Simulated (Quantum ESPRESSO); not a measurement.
## Angle-resolved view of monolayer P, strain +3 %

How far below the vacuum do the levels of monolayer P, strain +3 % lie, and where along the normal do they sit?

Program: Quantum ESPRESSO 7.5. Level of theory: DFT, PBEsol, plane waves, ultrasoft GBRV pseudopotentials, scalar-relativistic. Results are calculated unless marked as measured.

### 1. The starting structure

The cell holds 4 atoms: 4 P. Its edges and angles: a = 4.511 Å, b = 3.416 Å, c = 17.131 Å, α = 90.0°, β = 90.0°, γ = 90.0°. It derives from P. How the cell was made: sheets cut from a layered crystal; 1 sheet; biaxial strain (%): 3. Regions: L1, 2 atoms (2 P); L2, 2 atoms (2 P). Vacuum lies along c.

### 2. Relaxation

Levels and vacuum steps follow bond lengths, so the atoms are relaxed first. A dispersion term is on.

Contents of relax.in:

```
&control
  calculation = 'relax'
  prefix = 'pes'
  outdir = './tmp'
  pseudo_dir = './pp'
  tprnfor = .true.
  nstep = 45
  forc_conv_thr = 0.00117
/
&system
  ibrav = 0
  nat = 4
  ntyp = 1
  ecutwfc = 40.0
  ecutrho = 200.0
  occupations = 'smearing'
  nbnd = 18
  smearing = 'fd'
  degauss = 0.00147
  vdw_corr = 'dft-d3'
  dftd3_version = 4
/
&electrons
  conv_thr = 2.4e-08
  mixing_beta = 0.3
  electron_maxstep = 120
  mixing_mode = 'local-TF'
/
&ions
/
ATOMIC_SPECIES
P 30.9738 p_pbesol_v1.5.uspp.F.UPF
CELL_PARAMETERS angstrom
 4.510679000 0.000000000 0.000000000
 0.000000000 3.415892000 0.000000000
 0.000000000 0.000000000 17.130768160
ATOMIC_POSITIONS crystal
P 0.419320000 0.000000000 0.562191261
P 0.080680000 0.500000000 0.562191261
P 0.919320000 0.500000000 0.437808739
P 0.580680000 0.000000000 0.437808739
K_POINTS automatic
6 6 1 0 0 0
```

Run with:

```sh
OMP_NUM_THREADS=1 mpirun -n 4 pw.x -nk 4 -in relax.in > relax.out
```

Log:

```text
Program PWSCF v.7.5 starts

     This program is part of the open-source Quantum ESPRESSO suite
     for quantum simulation of materials; please cite
         "P. Giannozzi et al., J. Phys.:Condens. Matter 21 395502 (2009);
         "P. Giannozzi et al., J. Phys.:Condens. Matter 29 465901 (2017);
         "P. Giannozzi et al., J. Chem. Phys. 152 154105 (2020);
          URL
     in publications or presentations arising from this work. More details at

     Parallel version (MPI & OpenMP), running on       4 processor cores
     Number of MPI processes:                 4
     Threads/MPI process:                     1

     MPI processes distributed on     1 nodes
     128948 MiB available memory on the printing compute node when the environment starts

     Current dimensions of program PWSCF are:
     Max number of different atomic species (ntypx) = 10
     Max number of k-points (npk) =  40000
     Max angular momentum in pseudopotentials (lmaxx) =  4
     Message from routine setup:
     using ibrav=0 with symmetry is DISCOURAGED, use correct ibrav instead

     K-points division:     npool     =       4
     Subspace diagonalization in iterative solution of the eigenvalue problem:
     a serial algorithm will be used

     G-vector sticks info
     --------------------
     sticks:   dense  smooth     PW     G-vecs:    dense   smooth      PW
     Sum         883     695    213                85059    60829   10019

     Using Slab Decomposition

     bravais-lattice index     =            0
     lattice parameter (alat)  =       8.5239  a.u.
     unit-cell volume          =    1781.2279 (a.u.)^3
     number of atoms/cell      =            4
     number of atomic types    =            1
     number of electrons       =        20.00
     number of Kohn-Sham states=           18
     kinetic-energy cutoff     =      40.0000  Ry
     charge density cutoff     =     200.0000  Ry
     scf convergence threshold =      2.4E-08
     mixing beta               =       0.3000
     number of iterations used =            8  local-TF  mixing
     energy convergence thresh.=      1.0E-04
     force convergence thresh. =      1.2E-03
     Exchange-correlation= SLA  PW   PSX  PSC
                           (   1   4  10   8   0   0   0)
     nstep                     =           45

     celldm(1)=   8.523948  celldm(2)=   0.000000  celldm(3)=   0.000000
     celldm(4)=   0.000000  celldm(5)=   0.000000  celldm(6)=   0.000000

     crystal axes: (cart. coord. in units of alat)
               a(1) = (   1.000000   0.000000   0.000000 )
               a(2) = (   0.000000   0.757290   0.000000 )
               a(3) = (   0.000000   0.000000   3.797825 )

     reciprocal axes: (cart. coord. in units 2 pi/alat)
               b(1) = (  1.000000  0.000000  0.000000 )
               b(2) = (  0.000000  1.320498  0.000000 )
               b(3) = (  0.000000  0.000000  0.263309 )

     PseudoPot. # 1 for P  read from file:
     ./pp/p_pbesol_v1.5.uspp.F.UPF
     Pseudo is Ultrasoft + core correction, Zval =  5.0
     Generated by new atomic code, or converted to UPF format
     Using radial grid of  903 points,  6 beta functions with:
                l(1) =   0
                l(2) =   0
                l(3) =   1
                l(4) =   1
                l(5) =   2
                l(6) =   2
     Q(r) pseudized with  8 coefficients,  rinner =    1.300   1.300   1.300
                                                       1.300   1.300

     atomic species   valence    mass     pseudopotential
     P                 5.00    30.97380     P ( 1.00)

      8 Sym. Ops., with inversion, found ( 4 have fractional translation)

   Cartesian axes

     site n.     atom                  positions (alat units)
         1        P      tau(   1) = (   0.4193200   0.0000000   2.1351039  )
         2        P      tau(   2) = (   0.0806800   0.3786450   2.1351039  )
         3        P      tau(   3) = (   0.9193200   0.3786450   1.6627208  )
         4        P      tau(   4) = (   0.5806800   0.0000000   1.6627208  )

     --------------------------------------------
     DFT-D3 Dispersion Correction (3-body terms):
     --------------------------------------------
       Reference C6 values for interpolation:

         atom   Coordination number   C6
         P          0.000           383.38
         P          0.995           361.25
         P          2.010           351.11
         P          2.986           303.38

       Values used:

         atom   Coordination number  R0_AB[au]  C6      C8
         P          3.618            3.309    303.38  16807.42
         P          3.618            3.309    303.38  16807.42
         P          3.618            3.309    303.38  16807.42
         P          3.618            3.309    303.38  16807.42

         Molecular C6 ( Ry / a.u.^6 ) =      4854.15

     number of k points=    16  Fermi-Dirac smearing, width (Ry)=  0.0015
                       cart. coord. in units 2pi/alat
        k(    1) = (   0.0000000   0.0000000   0.0000000), wk =   0.0555556
        k(    2) = (   0.0000000   0.2200830   0.0000000), wk =   0.1111111
        k(    3) = (   0.0000000   0.4401660   0.0000000), wk =   0.1111111
        k(    4) = (   0.0000000  -0.6602491   0.0000000), wk =   0.0555556
        k(    5) = (   0.1666667   0.0000000   0.0000000), wk =   0.1111111
        k(    6) = (   0.1666667   0.2200830   0.0000000), wk =   0.2222222
        k(    7) = (   0.1666667   0.4401660   0.0000000), wk =   0.2222222
        k(    8) = (   0.1666667  -0.6602491   0.0000000), wk =   0.1111111
        k(    9) = (   0.3333333   0.0000000   0.0000000), wk =   0.1111111
        k(   10) = (   0.3333333   0.2200830   0.0000000), wk =   0.2222222
        k(   11) = (   0.3333333   0.4401660   0.0000000), wk =   0.2222222
        k(   12) = (   0.3333333  -0.6602491   0.0000000), wk =   0.1111111
        k(   13) = (  -0.5000000   0.0000000   0.0000000), wk =   0.0555556
        k(   14) = (  -0.5000000   0.2200830   0.0000000), wk =   0.1111111
        k(   15) = (  -0.5000000   0.4401660   0.0000000), wk =   0.1111111
        k(   16) = (  -0.5000000  -0.6602491   0.0000000), wk =   0.0555556

     Dense  grid:    85059 G-vectors     FFT dimensions: (  40,  30, 150)

     Smooth grid:    60829 G-vectors     FFT dimensions: (  36,  30, 135)

     Estimated max dynamical RAM per process >     131.75 MB

     Estimated total dynamical RAM >     464.70 MB

     Initial potential from superposition of free atoms

     starting charge      19.9994, renormalised to      20.0000

[...]
new trust radius        =       0.0020618563 bohr
     new conv_thr            =       0.0000000003 Ry

ATOMIC_POSITIONS (crystal)
P                0.4124720989       -0.0000000000        0.5610835613
P                0.0875279011        0.5000000000        0.5610835613
P                0.9124720989        0.5000000000        0.4389164387
P                0.5875279011       -0.0000000000        0.4389164387

     XML data file
     NEW-OLD atomic charge density approx. for the potential

[...]
per-process dynamical memory:    68.5 Mb

     Self-consistent Calculation

[...]
Threshold (ethr) on eigenvalues was too large:
     Diagonalizing with lowered threshold

[...]
total energy              =     -61.93933304 Ry
[...]
iteration #  3     ecut=    40.00 Ry     beta= 0.30
     Davidson diagonalization with overlap
     ethr =  1.24E-09,  avg # of iterations =  1.9

[...]
total cpu time spent up to now is       67.4 secs

     total energy              =     -61.93933308 Ry
     estimated scf accuracy    <          2.4E-09 Ry

     iteration #  4     ecut=    40.00 Ry     beta= 0.30
     Davidson diagonalization with overlap
     ethr =  1.19E-11,  avg # of iterations =  6.9

     negative rho (up, down):  3.050E-04 0.000E+00

     total cpu time spent up to now is       69.5 secs

     total energy              =     -61.93933308 Ry
     estimated scf accuracy    <          3.1E-09 Ry

     iteration #  5     ecut=    40.00 Ry     beta= 0.30
     Davidson diagonalization with overlap
     ethr =  1.19E-11,  avg # of iterations =  1.0

     negative rho (up, down):  3.049E-04 0.000E+00

     total cpu time spent up to now is       70.9 secs

     total energy              =     -61.93933308 Ry
     estimated scf accuracy    <          3.6E-09 Ry

     iteration #  6     ecut=    40.00 Ry     beta= 0.30
     Davidson diagonalization with overlap
     ethr =  1.19E-11,  avg # of iterations =  1.0

     negative rho (up, down):  3.045E-04 0.000E+00

     total cpu time spent up to now is       72.3 secs

     total energy              =     -61.93933309 Ry
     estimated scf accuracy    <          5.4E-09 Ry

     iteration #  7     ecut=    40.00 Ry     beta= 0.30
     Davidson diagonalization with overlap
     ethr =  1.19E-11,  avg # of iterations =  1.0

     negative rho (up, down):  3.042E-04 0.000E+00

     total cpu time spent up to now is       73.6 secs

     total energy              =     -61.93933309 Ry
     estimated scf accuracy    <          3.6E-09 Ry

     iteration #  8     ecut=    40.00 Ry     beta= 0.30
     Davidson diagonalization with overlap
     ethr =  1.19E-11,  avg # of iterations =  1.0

     negative rho (up, down):  3.038E-04 0.000E+00

     total cpu time spent up to now is       75.0 secs

     total energy              =     -61.93933309 Ry
     estimated scf accuracy    <          5.9E-09 Ry

     iteration #  9     ecut=    40.00 Ry     beta= 0.30
     Davidson diagonalization with overlap
     ethr =  1.19E-11,  avg # of iterations =  1.6

     negative rho (up, down):  3.037E-04 0.000E+00

     total cpu time spent up to now is       76.5 secs

     total energy              =     -61.93933309 Ry
     estimated scf accuracy    <          1.4E-09 Ry

     iteration # 10     ecut=    40.00 Ry     beta= 0.30
     Davidson diagonalization with overlap
     ethr =  7.05E-12,  avg # of iterations =  1.5

     negative rho (up, down):  3.031E-04 0.000E+00

     total cpu time spent up to now is       77.5 secs

     End of self-consistent calculation

[...]
k = 0.0000 0.2201 0.0000 (  7661 PWs)   bands (ev):

[...]
k = 0.0000 0.4402 0.0000 (  7603 PWs)   bands (ev):

[...]
k = 0.0000-0.6602 0.0000 (  7580 PWs)   bands (ev):

[...]
k = 0.1667 0.0000 0.0000 (  7623 PWs)   bands (ev):

[...]
k = 0.1667 0.2201 0.0000 (  7617 PWs)   bands (ev):

[...]
k = 0.1667 0.4402 0.0000 (  7608 PWs)   bands (ev):

[...]
k = 0.1667-0.6602 0.0000 (  7586 PWs)   bands (ev):

[...]
k = 0.3333 0.0000 0.0000 (  7601 PWs)   bands (ev):

[...]
3.7494   4.1761

          k = 0.3333 0.2201 0.0000 (  7617 PWs)   bands (ev):

[...]
4.0176   4.0976

          k = 0.3333 0.4402 0.0000 (  7599 PWs)   bands (ev):

[...]
5.0566   5.1162

          k = 0.3333-0.6602 0.0000 (  7562 PWs)   bands (ev):

[...]
4.6185   4.6185

          k =-0.5000 0.0000 0.0000 (  7606 PWs)   bands (ev):

   -15.2783 -15.2783  -9.9137  -9.9137  -4.4946  -4.4946  -4.4200  -4.4200
    -2.8264  -2.8264   0.0454   0.0454   1.6342   1.6342   2.1887   2.1887
     4.6180   4.6180

          k =-0.5000 0.2201 0.0000 (  7614 PWs)   bands (ev):

   -14.9912 -14.9912  -9.8634  -9.8634  -6.2139  -6.2139  -4.3174  -4.3174
    -2.6903  -2.6903   0.8804   0.8804   1.9793   1.9793   2.6023   2.6023
     4.8053   4.8057

          k =-0.5000 0.4402 0.0000 (  7590 PWs)   bands (ev):

   -14.1957 -14.1957 -10.4235 -10.4235  -7.2417  -7.2417  -4.8887  -4.8887
    -3.0030  -3.0030   1.3188   1.3188   1.8990   1.8990   4.0544   4.0544
     5.1176   5.1176

          k =-0.5000-0.6602 0.0000 (  7540 PWs)   bands (ev):

   -13.4819 -13.4819 -11.3377 -11.3377  -6.4557  -6.4557  -6.2617  -6.2617
    -2.7215  -2.7215   0.8569   0.8569   2.4696   2.4696   3.9573   3.9573
     4.7283   4.7283

     the Fermi energy is    -0.9995 ev

!    total energy              =     -61.93933309 Ry
     estimated scf accuracy    <          2.6E-10 Ry
     smearing contrib. (-TS)   =      -0.00000000 Ry
     internal energy E=F+TS    =     -61.93933309 Ry

     The total energy is F=E-TS. E is the sum of the following terms:
     one-electron contribution =    -274.46272693 Ry
     hartree contribution      =     140.72209523 Ry
     xc contribution           =     -23.32481668 Ry
     ewald contribution        =      95.17416936 Ry
     DFT-D3 Dispersion         =      -0.04805407 Ry

     convergence has been achieved in  10 iterations

     negative rho (up, down):  3.031E-04 0.000E+00

     Forces acting on atoms (cartesian axes, Ry/au):

     atom    1 type  1   force =     0.00066087    0.00000000   -0.00092084
     atom    2 type  1   force =    -0.00066087   -0.00000000   -0.00092084
     atom    3 type  1   force =     0.00066087   -0.00000000    0.00092084
     atom    4 type  1   force =    -0.00066087    0.00000000    0.00092084

     Total force =     0.002267     Total SCF correction =     0.000038
     Energy error            =      1.2E-05 Ry
     Gradient error          =      9.2E-04 Ry/Bohr

     bfgs converged in   5 scf cycles and   4 bfgs steps
     (criteria: energy <  1.0E-04 Ry, force <  1.2E-03 Ry/Bohr)

     End of BFGS Geometry Optimization

     Final energy             =     -61.9393330929 Ry

     File ./tmp/pes.bfgs deleted, as requested
Begin final coordinates

ATOMIC_POSITIONS (crystal)
P                0.4124720989       -0.0000000000        0.5610835613
P                0.0875279011        0.5000000000        0.5610835613
P                0.9124720989        0.5000000000        0.4389164387
P                0.5875279011       -0.0000000000        0.4389164387
End final coordinates

     XML data file, charge density, pseudopotentials, collected wavefunctions

     Called by init_run:

     Called by electrons:

     Called by c_bands:

     Called by *egterg:

     Called by h_psi:
                                        0.00s GPU  (     822 calls)

     General routines

     Parallel routines

=------------------------------------------------------------------------------=
   JOB DONE.
=------------------------------------------------------------------------------=
```

Elapsed: 78 s, on 4 MPI ranks of Arm Neoverse V1, shared host; 5.2 min of CPU time.

Step by step:

| step | energy less that of the first step (eV) | largest force (eV/Å) |
| --- | --- | --- |
| 1 | 0.0000 | 0.5388 |
| 2 | -0.0202 | 0.3711 |
| 3 | -0.0338 | 0.1905 |
| 4 | -0.0387 | 0.0499 |
| 5 | -0.0389 | 0.0291 |

The atoms that moved most (Å):

| atom | dx | dy | dz | length |
| --- | --- | --- | --- | --- |
| P4 | 0.031 | 0.000 | 0.019 | 0.036 |
| P1 | -0.031 | 0.000 | -0.019 | 0.036 |
| P3 | -0.031 | 0.000 | 0.019 | 0.036 |
| P2 | 0.031 | 0.000 | -0.019 | 0.036 |

A gap read on the k-mesh alone can miss the band edges.

Numbers from this step:

- free energy: -842.7276 eV
- Fermi energy: -0.9995 eV
- gap on the k-mesh: 1.013 eV

The relaxation ends 9.7 meV an atom lower, with a largest force of 0.029 eV/Å.

[end of part 1 of 5]

[Logs are printed without paths, hosts, clocks, repeated set-up lines and the standing remarks that a program may print on its own settings, such as how far it seeks lower states.]

[Hosts, paths, dates, database ids (printed as entryN), source tags and the programs' standing remarks are cut or masked in the printed files.]

[Maps of the electrostatic potential energy from the unnamed code leave out the sawtooth potential of an applied field or a dipole correction, so their vacuum need not be flat; work functions include it.]
